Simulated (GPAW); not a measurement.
# SiC (Moissanite): optical spectrum from first principles

Aim: the dielectric function of SiC (Moissanite), and the optical constants that follow from it.

Calculated with GPAW 26.7.0; DFT, PBE, plane-wave PAW (GPAW data sets), scalar-relativistic, RPA, optical limit.

This is a report of a sequence of runs, with most program output left out.

### 1. The starting structure

The structure is hexagonal, space group P6_3mc (No. 186). The conventional cell has a = 3.013 Å, b = 3.013 Å, c = 4.945 Å, α = 90.00°, β = 90.00°, γ = 120.00°. Si has 4 C at 1.83 to 1.90 Å nearest. Nearest to C lie 4 Si at 1.83 to 1.90 Å. Farther neighbours are not listed.

As a file:

```cif
data_structure
_symmetry_space_group_name_H-M 'P6_3mc'
_symmetry_Int_Tables_number 186
_cell_length_a 3.0132
_cell_length_b 3.0132
_cell_length_c 4.9450
_cell_angle_alpha 90.000
_cell_angle_beta 90.000
_cell_angle_gamma 120.000
_cell_volume 38.88
loop_
_atom_site_label
_atom_site_type_symbol
_atom_site_symmetry_multiplicity
_atom_site_Wyckoff_symbol
_atom_site_fract_x
_atom_site_fract_y
_atom_site_fract_z
_atom_site_occupancy
Si1 Si 2 b 0.66667 0.33333 0.50000 1
C1 C 2 b 0.66667 0.33333 0.88500 1
```

### 2. Ground state

First the ground state: is it a metal or has it a gap?

This step: DFT, PBE, plane-wave PAW (GPAW data sets), scalar-relativistic, ground state (GPAW 26.7.0).

File gs.py:

```python
from ase import Atoms
from ase.dft.bandgap import bandgap
from gpaw import GPAW, PW, FermiDirac

atoms = Atoms(['Si', 'Si', 'C', 'C'],
              cell=[[3.013206870400, 0.000000000000, 0.000000000000],
                    [-1.506603435200, 2.609513696600, 0.000000000000],
                    [0.000000000000, 0.000000000000, 4.944950676800]],
              scaled_positions=[[0.666666666700, 0.333333333300, 0.500000000000],
                                [0.333333333300, 0.666666666700, 0.000000000000],
                                [0.666666666700, 0.333333333300, 0.885000000000],
                                [0.333333333300, 0.666666666700, 0.385000000000]],
              pbc=[True, True, True])
atoms.calc = GPAW(mode=PW(500), xc='PBE', kpts={'size': (9, 9, 5), 'gamma': True},
                  occupations=FermiDirac(0.05), maxiter=150, txt='gs.txt')
print('energy (eV)', atoms.get_potential_energy())
print('Fermi level (eV)', atoms.calc.get_fermi_level())
print('valence electrons', atoms.calc.get_number_of_electrons())
print('gap (eV)', bandgap(atoms.calc, output=None)[0])
print('direct gap (eV)', bandgap(atoms.calc, direct=True, output=None)[0])
atoms.calc.write('gs.gpw')
```

Run with:

```
$ OMP_NUM_THREADS=1 python gs.py
```

Run time: 9.1 s. Hardware: 1 thread of Intel Xeon Platinum 8375C at 2.90GHz (Ice Lake), shared host; peak memory 0.15 GiB.

Read-outs, printed or worked out from the files:

```
energy                 : -29.68 eV
Fermi energy           : 10.50 eV
gap on the k-mesh      : 2.197 eV
direct gap on the mesh : 4.237 eV
electrons              : 16
```

There is a gap, 2.20 eV on this mesh (points off the mesh can give less), so no carriers' term is needed.

### 3. Bands for the response

The response needs many more empty bands than the density does.

This step: DFT, PBE, plane-wave PAW (GPAW data sets), scalar-relativistic, bands at fixed density (GPAW 26.7.0).

File nscf.py:

```python
from ase.dft.bandgap import bandgap
from gpaw import GPAW, FermiDirac

calc = GPAW('gs.gpw').fixed_density(kpts={'size': (12, 12, 6), 'gamma': True}, nbands=34, convergence={'bands': 28},
                                    occupations=FermiDirac(0.001), txt='nscf.txt')
print('gap (eV)', bandgap(calc, output=None)[0])
print('direct gap (eV)', bandgap(calc, direct=True, output=None)[0])
print('top band over the Fermi level (eV)', min(calc.get_eigenvalues(kpt=k)[27] for k in range(len(calc.get_ibz_k_points()))) - calc.get_fermi_level())
calc.write('full.gpw', mode='all')
```

Run with:

```
$ OMP_NUM_THREADS=1 python nscf.py
```

The job ended after 36 s (1 thread; peak memory 0.22 GiB).

This step gave:

```
direct gap on the mesh : 4.196 eV
```

### 4. Spectrum

With the density converged, the vertical transitions are summed over the zone.

This step: DFT, PBE, plane-wave PAW (GPAW data sets), scalar-relativistic, RPA, optical limit (GPAW 26.7.0).

File df.py:

```python
from gpaw.response.df import DielectricFunction

df = DielectricFunction('full.gpw', frequencies={'type': 'nonlinear', 'domega0': 0.03, 'omega2': 8},
                        ecut=50,
                        eta=0.15,
                        nbands=28,
                        txt='df.txt')
for direction in ['x', 'z']:
    df.get_dielectric_function(xc='RPA', direction=direction, filename=f'df_{direction}.csv')
```

Run with:

```
$ OMP_NUM_THREADS=1 python df.py
```

Run time: 6.5 s. Hardware: 1 thread; peak memory 0.22 GiB.

Read-outs, printed or worked out from the files:

* electronic dielectric constant ε∞, mean over x, y and z (by symmetry where fewer were run): 6.641
* main peak of Im epsilon, first axis: 7.392 eV

The Im ε has structure finer than the step of the table below, so its rows give means over 0.5 eV, whole bins alone (the curve runs from 0 to 14.0 eV). Peaks (eV: height): E ∥ x 6.55: 14.2, 7.38: 15.0; E ∥ z 5.22: 8.59, 6.66: 17.6, 8.03: 14.0.

Values under the direct gap are tails of Lorentzian lines. Table of Im ε by photon energy; means over each step:

```csv
photon energy (eV),E ∥ x,E ∥ z
0.5,0.0138,0.0174
1.0,0.0284,0.0361
1.5,0.0450,0.0577
2.0,0.0648,0.0843
2.5,0.0902,0.120
3.0,0.125,0.172
3.5,0.177,0.257
4.0,0.266,0.426
4.5,0.472,0.970
5.0,1.48,5.02
5.5,3.37,7.43
6.0,8.83,11.5
6.5,13.4,15.1
7.0,12.2,12.5
7.5,14.3,12.2
8.0,10.5,12.9
8.5,10.6,9.84
9.0,9.55,8.60
9.5,8.97,8.03
10.0,6.91,6.08
10.5,5.66,5.07
11.0,4.81,4.16
11.5,4.48,3.70
12.0,3.61,3.00
12.5,3.21,3.33
13.0,2.33,2.20
13.5,2.24,2.35
```

Re ε against photon energy:

```csv
photon energy (eV),E ∥ x,E ∥ z
0.0,6.45,7.01
0.5,6.48,7.04
1.0,6.55,7.13
1.5,6.67,7.29
2.0,6.85,7.52
2.5,7.10,7.85
3.0,7.45,8.33
3.5,7.95,9.02
4.0,8.65,10.1
4.5,9.77,12.0
5.0,11.8,15.4
5.5,13.2,13.0
6.0,15.4,11.9
6.5,10.1,10.3
7.0,6.63,2.39
7.5,3.31,3.43
8.0,0.377,0.193
8.5,0.749,-1.40
9.0,-1.32,-1.93
9.5,-1.81,-2.52
10.0,-3.43,-4.13
10.5,-3.17,-2.86
11.0,-2.22,-2.87
11.5,-2.93,-2.99
12.0,-2.68,-2.06
12.5,-2.87,-2.53
13.0,-2.29,-2.46
13.5,-1.93,-1.58
```

The Im ε, E ∥ x has structure finer than the step of the table below, so its rows give means over 0.5 eV, whole bins alone (the curve runs from 0 to 14.0 eV). Peaks (eV: height): without local fields 6.55: 15.8, 7.38: 17.0; with local fields 6.55: 14.2, 7.38: 15.0.

Values under the direct gap are tails of Lorentzian lines. Im ε, E ∥ x against photon energy; means over each step:

```csv
photon energy (eV),without local fields,with local fields
0.5,0.0153,0.0138
1.0,0.0315,0.0284
1.5,0.0499,0.0450
2.0,0.0719,0.0648
2.5,0.100,0.0902
3.0,0.139,0.125
3.5,0.197,0.177
4.0,0.296,0.266
4.5,0.525,0.472
5.0,1.61,1.48
5.5,3.82,3.37
6.0,10.4,8.83
6.5,14.9,13.4
7.0,13.5,12.2
7.5,16.0,14.3
8.0,11.5,10.5
8.5,11.9,10.6
9.0,10.4,9.55
9.5,9.52,8.97
10.0,7.12,6.91
10.5,5.61,5.66
11.0,4.88,4.81
11.5,4.47,4.48
12.0,3.59,3.61
12.5,2.91,3.21
13.0,2.14,2.33
13.5,2.02,2.24
```

The loss function −Im 1/ε at q → 0 has structure finer than the step of the table below, so its rows give means over 0.5 eV, whole bins alone (the curve runs from 0 to 14.0 eV). Peaks (eV: height): E ∥ z 12.10: 0.253, 13.34: 0.315.

Values under the direct gap are tails of Lorentzian lines. Loss function −Im 1/ε at q → 0 against energy loss; means over each step:

| energy loss (eV) | E ∥ x | E ∥ z |
| --- | --- | --- |
| 0.5 | 3.3e-4 | 3.5e-4 |
| 1.0 | 6.6e-4 | 7.1e-4 |
| 1.5 | 0.00101 | 0.00108 |
| 2.0 | 0.00138 | 0.00149 |
| 2.5 | 0.00178 | 0.00194 |
| 3.0 | 0.00224 | 0.00246 |
| 3.5 | 0.00278 | 0.00313 |
| 4.0 | 0.00351 | 0.00412 |
| 4.5 | 0.00484 | 0.00636 |
| 5.0 | 0.0103 | 0.0197 |
| 5.5 | 0.0174 | 0.0332 |
| 6.0 | 0.0286 | 0.0422 |
| 6.5 | 0.0484 | 0.0480 |
| 7.0 | 0.0632 | 0.0772 |
| 7.5 | 0.0651 | 0.0763 |
| 8.0 | 0.0955 | 0.0765 |
| 8.5 | 0.0935 | 0.0984 |
| 9.0 | 0.103 | 0.110 |
| 9.5 | 0.106 | 0.112 |
| 10.0 | 0.118 | 0.118 |
| 10.5 | 0.136 | 0.146 |
| 11.0 | 0.164 | 0.163 |
| 11.5 | 0.158 | 0.169 |
| 12.0 | 0.180 | 0.224 |
| 12.5 | 0.178 | 0.196 |
| 13.0 | 0.216 | 0.215 |
| 13.5 | 0.257 | 0.287 |

Table of refractive index n and extinction k by photon energy:

```
photon energy (eV)  n, E ∥ x  k, E ∥ x  n, E ∥ z  k, E ∥ z
                 0      2.54         0      2.65         0
                 1      2.56   0.00554      2.67   0.00674
                 2      2.62    0.0123      2.74    0.0153
                 3      2.73    0.0227      2.89    0.0295
                 4      2.94    0.0445      3.18    0.0655
                 5      3.44     0.194      3.97     0.608
                 6      4.07      1.08      3.76      1.49
                 7      3.17      1.84      2.70      2.22
                 8      2.31      2.23      2.66      2.63
                 9      2.04      2.34      1.84      2.31
                10      1.40      2.32      1.20      2.36
                11      1.23      1.94     0.983      1.96
                12     0.941      1.89     0.842      1.66
                13     0.679      1.66     0.629      1.69
```

At chosen wavelengths:

```
wavelength (nm)   n x    k x  R (%) x   1/α x   n z    k z  R (%) z   1/α z
           1550  2.55  0.004     19.1   28 µm  2.66  0.005     20.6   23 µm
           1064  2.57  0.007     19.3   13 µm  2.68  0.008     20.8   11 µm
            633  2.61  0.012     19.9  4.2 µm  2.74  0.015     21.6  3.4 µm
            532  2.65  0.015     20.4  2.8 µm  2.78  0.019     22.2  2.2 µm
            365  2.80  0.029     22.4  998 nm  2.98  0.039     24.7  744 nm
            248  3.44  0.193     30.3  102 nm  3.97  0.606     36.7   33 nm
            193  3.79  1.771     41.9  8.7 nm  3.74  1.831     42.1  8.4 nm
```

Below the direct gap, k and the depth come from the tails of the Lorentzian lines, not from transitions.

Rows near the edge hang on the gap, which this functional as a rule makes too small, and phonon-assisted absorption is left out.

At 1064 nm the birefringence n(z) − n(x) is +0.113: the crystal is uniaxial positive at this level.

### 5. What came out

- electronic dielectric constant ε∞, mean over x, y and z (by symmetry where fewer were run) (RPA): 6.64
- main peak of Im epsilon, first axis: 7.39 eV

**Reading.** At this level (PBE, RPA) SiC has a mean ε∞ = 6.64 and n = 2.55 at 1550 nm (E ∥ x), and Im ε peaks at 7.4 eV (E ∥ x). On the mesh the gap is 2.20 eV and the least direct gap 4.20 eV, so on this mesh the band edges lie at different points. Local fields change the static value along x from 6.86 to 6.45 (-6 %). Distinct maxima of Im ε, read by a parabola through the highest points, lie at 6.55 eV (14), 7.39 eV (15) and 8.51 eV (11) for E ∥ x. The static values by axis are 6.45 (x), 7.01 (z). At 1064 nm the birefringence n(z) − n(x) is +0.113: the crystal is uniaxial positive at this level. Excitons and phonon-assisted transitions are missing; PBE gaps are as a rule too small, which pulls the onset down and ε∞ up. The sum runs over mesh points, so small or evenly spaced maxima can still be ripples of the mesh. The atoms keep their fractional positions in the strained cell; they aren't relaxed.

[Machine, clock and banner lines and Python warnings are left out of the logs.]

[Logs are printed without paths, hosts, clocks, repeated set-up lines and the standing remarks that a program may print on its own settings, such as how far it seeks lower states.]

[Hosts, paths, dates, database ids (printed as entryN), source tags and the programs' standing remarks are cut or masked in the printed files.]
